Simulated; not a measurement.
## H_i (antibonding, by P) in BP (F-43m): charge-transition levels and formation energies

Charge states of H_i (antibonding, by P) in BP (F-43m), set against the band edges. Model: a cell of 54 host atoms with 1 H put in.

Calculated with an electronic-structure code; place-levels on r2SCAN runs: charge-transition levels and formation energies with image-charge correction and potential alignment at the atomic sites.

### Step 1. The structure

The cell holds 55 atoms: 27 B, 27 P and 1 H. Its edges and angles: a = 9.623 Å, b = 9.623 Å, c = 9.623 Å, α = 60.0°, β = 60.0°, γ = 60.0°. It derives from BP (space group F-43m). Nearest the centre at fractional (0.189, 0.523, 0.523): H55 at 0.00 Å, P10 at 1.43 Å, B17 at 2.01 Å, B29 at 2.01 Å, B33 at 2.01 Å, P46 at 2.20 Å, P4 at 2.20 Å, P8 at 2.20 Å.

Screening for the image-charge correction: ε∞ = 9.31, ε0 = 9.42, computed on the host (DFPT, PBEsol, on the r2SCAN cell), and a cell off the functional's own equilibrium shifts the ionic part.

The cell's shortest repeat is 9.6 Å.

### Step 2. Charge states

A transition level is the Fermi level at which two charge states cost the same, so each charge needs its own total energy, at its own relaxed structure.

Random displacements of about 0.05 Å break the site symmetry at the start, so that the relaxation can reach a distorted minimum if there is one. Forces are taken on a 2×2×2 shifted mesh. The cell holds 1 electron more than the neutral one, with a uniform background that keeps it neutral on the whole.

The sampling was tested on the host first: at the k-points planned (1x1x1 shifted 0.25 0.25 0.25) its energy lies 0.152 eV an atom from the dense-mesh value, so the final energies take a denser sampling.

One state's input; the others differ in charge, spin, start and seed, and in occupations where the table says so.

File qm1.relax/input.yaml:

```yaml
crystal:
  lattice:
    - [0.0, 6.8048027, 6.8048027]
    - [6.8048027, 0.0, 6.8048027]
    - [6.8048027, 6.8048027, 0.0]
  atoms:
    - { symbol: B, position: [0.0, 0.0, 0.0] }
    - { symbol: P, position: [0.25, 0.25, 0.25] }
    - { symbol: B, position: [0.0, 0.0, 0.33333333] }
    - { symbol: P, position: [0.25, 0.25, 0.58333333] }
[... 1 atom line left out ...]
    - { symbol: P, position: [0.25, 0.25, 0.91666667] }
    - { symbol: B, position: [0.0, 0.33333333, 0.0] }
    - { symbol: P, position: [0.25, 0.58333333, 0.25] }
[... 1 atom line left out ...]
    - { symbol: P, position: [0.25, 0.58333333, 0.58333333] }
    - { symbol: B, position: [0.0, 0.33333333, 0.66666667] }
[... 2 atom lines left out ...]
    - { symbol: P, position: [0.25, 0.91666667, 0.25] }
    - { symbol: B, position: [0.0, 0.66666667, 0.33333333] }
[... 1 atom line left out ...]
    - { symbol: B, position: [0.0, 0.66666667, 0.66666667] }
[... 4 atom lines left out ...]
    - { symbol: P, position: [0.58333333, 0.25, 0.58333333] }
[... 3 atom lines left out ...]
    - { symbol: P, position: [0.58333333, 0.58333333, 0.25] }
    - { symbol: B, position: [0.33333333, 0.33333333, 0.33333333] }
[... 1 atom line left out ...]
    - { symbol: B, position: [0.33333333, 0.33333333, 0.66666667] }
[... 3 atom lines left out ...]
    - { symbol: B, position: [0.33333333, 0.66666667, 0.33333333] }
[... 1 atom line left out ...]
    - { symbol: B, position: [0.33333333, 0.66666667, 0.66666667] }
[... 10 atom lines left out ...]
    - { symbol: P, position: [0.91666667, 0.58333333, 0.58333333] }
[... 1 atom line left out ...]
    - { symbol: P, position: [0.91666667, 0.58333333, 0.91666667] }
[... 3 atom lines left out ...]
    - { symbol: P, position: [0.91666667, 0.91666667, 0.58333333] }
[... 2 atom lines left out ...]
    - { symbol: H, position: [0.189277, 0.522611, 0.522611] }
  host:
    repeats: [3, 3, 3]
    atoms:
      - { symbol: B, position: [0.0, 0.0, 0.0] }
      - { symbol: P, position: [0.75, 0.75, 0.75] }
total_charge: -1
basis:
  ecutwfc: 500
  xc_grid: 2
hamiltonian:
  xc: r2scan
kpoints:
  mp_grid: { grid: [2, 2, 2], shift: [0.5, 0.5, 0.5] }
scf:
  occupations: { method: fixed }
  max_iter: 60
output:
  forces: true
  charged_corrections:
    epsilon: 9.31
    static_epsilon: 9.42
    defect_position: [0.189277, 0.522611, 0.522611]
relax:
  f_tol: 0.02
  max_steps: 80
  random_displacement: { amplitude: 0.05, seed: 8336 }
checkpoint:
  write: "../qm1.relax.run"
  compress: false
  write_wavefunctions: true
  write_every: 100000
```

The run is started by

```bash
dft run input.yaml --threads 4 --pin off --max-ram 7536MiB --backend cpu --events-out ev --progress --plain --runs-dir out
```

The run of this state that the levels use, under r2SCAN:

File qm1.point/input.yaml:

```yaml
crystal:
  checkpoint: "../qm1.relax.run"
  host: checkpoint
total_charge: -1
basis:
  ecutwfc: 500
  xc_grid: 2
hamiltonian:
  xc: r2scan
kpoints:
  mp_grid: { grid: [2, 2, 2], shift: [0.5, 0.5, 0.5] }
scf:
  occupations: { method: fixed }
  max_iter: 60
output:
  forces: true
  eigenvalues: true
  charged_corrections:
    epsilon: 9.31
    static_epsilon: 9.42
    defect_position: [0.189277, 0.522611, 0.522611]
  eigenstates: { localisation: true }
  populations: true
  band_densities: [{ bands: [v1, v1] }, { bands: [c1, c1] }]
  write_density: true
  write_potential: true
  volumetric_format: npy
checkpoint:
  read: "../qm1.relax.run"
  write: "../qm1.point.run"
  compress: false
  write_wavefunctions: false
  write_every: 100000
```

Relaxations under r2SCAN at a 2×2×2 shifted mesh; times on 4 threads of Arm Neoverse V1, shared host:

```csv
charge,moment (μB),occupations,outcome,steps,largest displacement against the far atoms (Å),time
−1,0,fixed,converged,6,0.54,2.6 min
0,1,fixed,converged,6,0.50,7.1 min
+1,0,fixed,converged,13,1.01,4.8 min
```

Single points under r2SCAN at a 2×2×2 shifted mesh; times on 4 threads of Arm Neoverse V1, shared host:

```csv
charge,moment (μB),occupations,outcome,time
−1,0,fixed,converged,28 s
0,1,fixed,converged,57 s
+1,0,fixed,converged,28 s
```

Distances (Å) from H55 to the nearest atoms after relaxation with r2SCAN:

```csv
charge,moment (μB),1.,2.,3.,4.,5.,6.
−1,0,P 1.92,P 1.92,P 1.92,P 1.92,B 2.29,B 2.29
0,1,P 1.93,P 1.98,P 1.98,P 1.98,B 2.27,B 2.27
+1,0,B 1.28,P 1.48,P 2.12,B 2.43,B 2.49,P 2.67
```

### Step 3. Placing the levels, r2SCAN

A charged cell interacts with its images and the background, and its potential has another zero than the host's. place-levels removes the first by a point-charge model, screened by the static dielectric constant since the ions have relaxed around the charge, and the second by comparing potentials at atoms far from the defect.

The host is a run of the defect-free crystal in the same cutoffs, grids and k-points, so that basis and sampling errors cancel in part in the differences. The host is run in a cell of 2 atoms on a matching mesh. Its band edges are searched through the zone by a band path, so the gap is smaller than, or equal to, that on the mesh. Chemical potentials are energies per atom of H (H2 molecule), run with the same functional and cutoff.

File levels.point.yaml:

```yaml
host:
  run: host.point.run
states: [qm1.point.run, q0_M1.point.run, qp1.point.run]
geometry_from:
  qm1.point.run: qm1.relax.run
  q0_M1.point.run: q0_M1.relax.run
  qp1.point.run: qp1.relax.run
  host.point.run: host.relax.run
chemical_potentials:
  H:
    energy: -15.945667
    dataset: "<sha256 of the dataset>"
epsilon: 9.31
static_epsilon: 9.42
vertical:
  - { from: qm1.point.run, to: qm1.point_neutral.run }
  - { from: qp1.point.run, to: qp1.point_neutral.run }
```

The run is started by

```bash
dft place-levels levels.point.yaml -- --threads 4 --pin off --max-ram 7536MiB
```

Numbers of over 12 decimals in the logs are rounded to 6 here.

The program printed:

```text
[... repeated set-up lines and file paths are left out, and long positions are rounded to six places ...]
(+1/0) 0.898 eV above the valence edge, 0.511 eV under the conduction edge; not on the lower envelope
(0/-1) 0.690 eV above the valence edge, 0.719 eV under the conduction edge; not on the lower envelope
(+1/-1) 0.794 eV above the valence edge, 0.615 eV under the conduction edge: charges between them are lowest nowhere
formation energy of charge +1: +2.075 eV with the Fermi level at the valence edge
formation energy of charge 0: +2.973 eV with the Fermi level at the valence edge
formation energy of charge -1: +3.663 eV with the Fermi level at the valence edge
vertical -1 to 0: no energy, since no alignment is typed
  the change from vertical[0].from (qm1.point.run) to vertical[0].to (qm1.point_neutral.run): by its potential at epsilon 9.31 it stands at 0.208 0.542 0.542, with an rms radius of about 2.2 Å (1.2 1.2 1.2 Å across the planes of the cell's vectors); [...]
vertical +1 to 0: no energy, since no alignment is typed
  the change from vertical[1].from (qp1.point.run) to vertical[1].to (qp1.point_neutral.run): by its potential at epsilon 9.31 it stands at 0.286 0.604 0.603, with an rms radius of about 2.9 Å (2.4 1.2 1.2 Å across the planes of the cell's vectors); [...]
  edges by r2scan, gap 1.408 eV; the host is sampled to repeats of 19.25 Å
  the defect's cells are sampled to repeats of 19.25 Å, like sampling
  charge +1: -24773.6810 eV with its correction of +0.283 eV, at epsilon 9.42, aligned at sites: +0.0254 eV, mean over 15 atomic sites at or beyond 4.81 Å from the defect at [0.1893, 0.5226, 0.5226], with -0.001613 for the charge's moments and without [...]
  charge 0: +0.000 eV for its dipole among its images, +0.000 omitted
  charge -1: -24753.5945 eV with its correction of +0.210 eV, at epsilon 9.42, aligned at sites: +0.0475 eV, mean over 15 atomic sites at or beyond 4.81 Å from the defect at [0.1893, 0.5226, 0.5226], with +0.000000 for the charge's moments and without [...]
  of states[2] (qp1.point.run): it parts from the run at its places by a charge that spreads by about 2.4 Å along one vector (1.4 Å or more is wide), by its potential at epsilon 9.31, taken for that of held ions (one typed too small widens it), where the cell [...]
  of states[1] (q0_M1.point.run): stability_check_not_made
  of states[0] (qm1.point.run): its alignment with the host at atomic sites is doubtful: the mean over the far sites moves by +0.0536 eV from their farther parts to their nearer, more than 0.05 eV. [...]
  of vertical[0].to (qm1.point_neutral.run): stability_check_not_made
  of vertical[1].from (qp1.point.run): it parts from the run at its places by a charge that spreads by about 2.4 Å along one vector (1.4 Å or more is wide), by its potential at epsilon 9.31, taken for that of held ions (one typed too small widens it), where [...]
  of vertical[1].to (qp1.point_neutral.run): stability_check_not_made
```

The job ended after 0.33 s (4 threads of Arm Neoverse V1, shared host).

Under r2SCAN the gap is 1.41 eV, (+1/0) 0.90, (0/−1) 0.69 eV; the steps are inverted, so the lowest state changes at (+1/−1) 0.79 eV.

Levels between the charges placed, in eV above the valence top:

|  | gap (eV) | (+1/0) | (0/−1) |
| --- | --- | --- | --- |
| r2SCAN | 1.41 | 0.90 | 0.69 |

Corrections by state:

```
charge  moment (μB)  image terms and alignment (eV)  band filling (eV)  ε used  over the lowest of its charge, as the program ranks them, band filling apart (eV)
    +1          0.0                           0.283                  -    9.42                                                                              0.000
     0          1.0                           0.000                  -       -                                                                              0.000
    −1          0.0                           0.210                  -    9.42                                                                              0.000
```

The charged structures listed were also run neutral, and place-levels reads from each pair, by the potential or the spins, how wide the charge is by which they differ; that can be the carrier of either run.

| charge | rms radius (Å) | spread where it is widest against the cell (Å) | wide from (Å) | reading |
| --- | --- | --- | --- | --- |
| +1 | 2.9 | 2.38 | 1.36 | wide |
| −1 | 2.2 | 1.24 | 1.36 | narrow |

The neutral runs of these pairs need not share the spin of the lowest neutral state, and very wide values only mean spread over the cell.

From the program's caveats on the states, each cut to its opening words:

- charge +1: it parts from the run at its places by a charge that spreads by about 2.4 Å along one vector (1.4 Å or more is wide), by its potential at epsilon 9.31, taken [...]
- charge 0 (1 μB): flagged: stability check not made
- charge −1: its alignment with the host at atomic sites is doubtful: the mean over the far sites moves by +0.0536 eV from their farther parts to their nearer, more than [...]

The host's formation energy from the elements is -0.485 eV per atom; it sets how far the chemical potentials can move.

Limit set by the element alone; other compounds of these elements are not counted. Chemical potentials from the elements' reference states: B 0.00 eV, P -0.97 eV, H 0.00 eV. Formation energy by charge state (B-rich; gap 1.41 eV):

| charge | at valence top (eV) | at conduction bottom (eV) | correction included (eV) |
| --- | --- | --- | --- |
| +1 | 2.08 | 3.48 | 0.28 |
| 0 | 2.97 | 2.97 | 0.00 |
| −1 | 3.66 | 2.25 | 0.21 |

(Fermi level (eV), lowest formation energy (eV)): (0.00, 2.08), (0.13, 2.20), (0.26, 2.33), (0.38, 2.46), (0.51, 2.59), (0.64, 2.72), (0.77, 2.84), (0.90, 2.77), (1.02, 2.64), (1.15, 2.51), (1.28, 2.38), (1.41, 2.25)

Limit set by the element alone; other compounds of these elements are not counted. Chemical potentials from the elements' reference states: P 0.00 eV, B -0.97 eV, H 0.00 eV. Formation energies (P-rich), with the Fermi level at the valence top and at the conduction bottom (gap 1.41 eV):

| charge | at valence top (eV) | at conduction bottom (eV) | correction included (eV) |
| --- | --- | --- | --- |
| +1 | 2.08 | 3.48 | 0.28 |
| 0 | 2.97 | 2.97 | 0.00 |
| −1 | 3.66 | 2.25 | 0.21 |

(Fermi level (eV), lowest formation energy (eV)): (0.00, 2.08), (0.13, 2.20), (0.26, 2.33), (0.38, 2.46), (0.51, 2.59), (0.64, 2.72), (0.77, 2.84), (0.90, 2.77), (1.02, 2.64), (1.15, 2.51), (1.28, 2.38), (1.41, 2.25)

### Step 4. Placing the levels, PBEsol

PBEsol on the same structure is run to see how far the result rests on the functional, though not on the errors that semilocal functionals share.

File qm1.pbesol/input.yaml:

```yaml
crystal:
  checkpoint: "../qm1.relax.run"
  host: checkpoint
total_charge: -1
basis:
  ecutwfc: 420
  xc_grid: 2
hamiltonian:
  xc: pbesol
kpoints:
  mp_grid: { grid: [2, 2, 2], shift: [0.5, 0.5, 0.5] }
scf:
  occupations: { method: fermi_dirac, width: 0.01 }
  max_iter: 60
output:
  forces: true
  eigenvalues: true
  charged_corrections:
    epsilon: 9.31
    static_epsilon: 9.42
    defect_position: [0.189277, 0.522611, 0.522611]
checkpoint:
  write: "../qm1.pbesol.run"
  compress: false
  write_wavefunctions: false
  write_every: 100000
```

Wall time 20 s (4 threads); peak memory 2.1 GiB.

File levels.pbesol.yaml:

```yaml
host:
  run: host.pbesol.run
states: [qm1.pbesol.run, q0_M1.pbesol.run, qp1.pbesol.run]
geometry_from:
  qm1.pbesol.run: qm1.relax.run
  q0_M1.pbesol.run: q0_M1.relax.run
  qp1.pbesol.run: qp1.relax.run
  host.pbesol.run: host.relax.run
chemical_potentials:
  H:
    energy: -15.609288
    dataset: "<sha256 of the dataset>"
```

The run is started by

```bash
dft place-levels levels.pbesol.yaml -- --threads 4 --pin off --max-ram 7536MiB
```

The program printed:

```text
[...]
formation energy of charge +1: +1.921 eV with the Fermi level at the valence edge
formation energy of charge 0: +2.548 eV with the Fermi level at the valence edge
formation energy of charge -1: +3.085 eV with the Fermi level at the valence edge
  edges by pbesol, gap 1.128 eV; the host is sampled to repeats of 19.25 Å
[... the lines on each state left out ...]
```

The job ended after 0.2 s (4 threads).

Under PBEsol the gap is 1.13 eV, (+1/0) 0.63, (0/−1) 0.54 eV; the steps are inverted, so the lowest state changes at (+1/−1) 0.58 eV; the stage before (r2SCAN) gave a gap of 1.41 eV and levels within 0.27 eV of these.

### Step 5. What a wrong or other choice does

A choice is tested by changing it alone.

levels.try0.yaml is levels.point.yaml with these lines changed:

```diff
-epsilon: 9.31
-static_epsilon: 9.42
+epsilon: 500.0
+static_epsilon: 500.0
```

The run is started by

```bash
dft place-levels levels.try0.yaml -- --threads 4 --pin off --max-ram 7536MiB
```

The program printed:

```text
[...]
formation energy of charge +1: +1.910 eV with the Fermi level at the valence edge
formation energy of charge 0: +2.973 eV with the Fermi level at the valence edge
formation energy of charge -1: +3.498 eV with the Fermi level at the valence edge
vertical -1 to 0: no energy, since no alignment is typed
vertical +1 to 0: no energy, since no alignment is typed
  edges by r2scan, gap 1.408 eV; the host is sampled to repeats of 19.25 Å
[... the lines on each state left out ...]
```

It took 0.33 s on 4 threads of Arm Neoverse V1, shared host.

The change: a very large dielectric constant, which removes the point-charge term and changes the alignment.

Levels in eV above the valence top; the changed ones are not the defect's:

```csv
,gap (eV),(+1/0),(0/−1)
changed,1.41,1.06,0.52
as set up,1.41,0.90,0.69
```

The largest shift is 0.17 eV.

### Step 6. Cost and result

Levels between neighbouring charges, in eV above each run's own valence top:

```csv
,gap (eV),(+1/0),(0/−1),CPU time a state at this stage (restarts are quicker than cold starts)
"r2SCAN, 2×2×2 shifted mesh",1.41,0.90,0.69,2.5 min
"PBEsol on r2SCAN structures, 2×2×2 shifted mesh",1.13,0.63,0.54,2.1 min
```

### Step 7. Summary of results

```json
{"gap of the host": "1.41 eV (r2SCAN)", "level (plus 1/0)": "0.90 eV above the valence top, not a change between lowest states", "level (0/minus 1)": "0.69 eV above the valence top, not a change between lowest states", "level (plus 1/minus 1)": "0.79 eV above the valence top", "lowest of the charges placed, just above the valence top (0.02 eV)": "+1", "lowest of the charges placed, just below the conduction bottom (0.02 eV)": "−1", "lowest formation energy at mid-gap of the charges run, B-rich": "2.78 eV", "lowest formation energy at mid-gap of the charges run, P-rich": "2.78 eV"}
```

What this shows: Of the charges placed (−1, 0 and +1), the lowest changes at 0.79 eV (+1/−1) above the valence top, in a gap of 1.41 eV. (+1/−1) passes over charge 0, which lies 0.10 eV above the two there; a lower structure or spin state of it, if missed, would change that. Charges above +1 and below −1 were not placed, so these runs say nothing of levels that involve them. States placed: +1 at 0 μB; 0 at 1 μB; −1 at 0 μB. Other spin states or structures, where not listed, weren't placed. At charge +1 the atom put in ends up to 1.0 Å from its starting place, so the name tells the start alone and the levels can join different sites. H is taken at its element; compounds, which aren't counted here, bound the chemical potentials and would shift these formation energies. The program doubts the alignment of potentials for at least one state, a sign that the cell is small. What this leaves open: r2SCAN makes the gap too small and tends to spread out bound carriers.

[Logs are printed without paths, hosts, clocks, repeated set-up lines and the standing remarks that a program may print on its own settings, such as how far it seeks lower states.]

[Hosts, paths, dates, database ids (printed as entryN), source tags and the programs' standing remarks are cut or masked in the printed files.]

[Where a table of states has a column of steps, it counts the stored structures, which are thinned; the runs took as many ionic steps or more.]

[A defect's name tells the site on which it was built; relaxed atoms can leave that site.]

[For some hosts the program warned that the k-mesh of the response run may be too coarse for force constants and the static dielectric constant; such warnings are not shown here.]
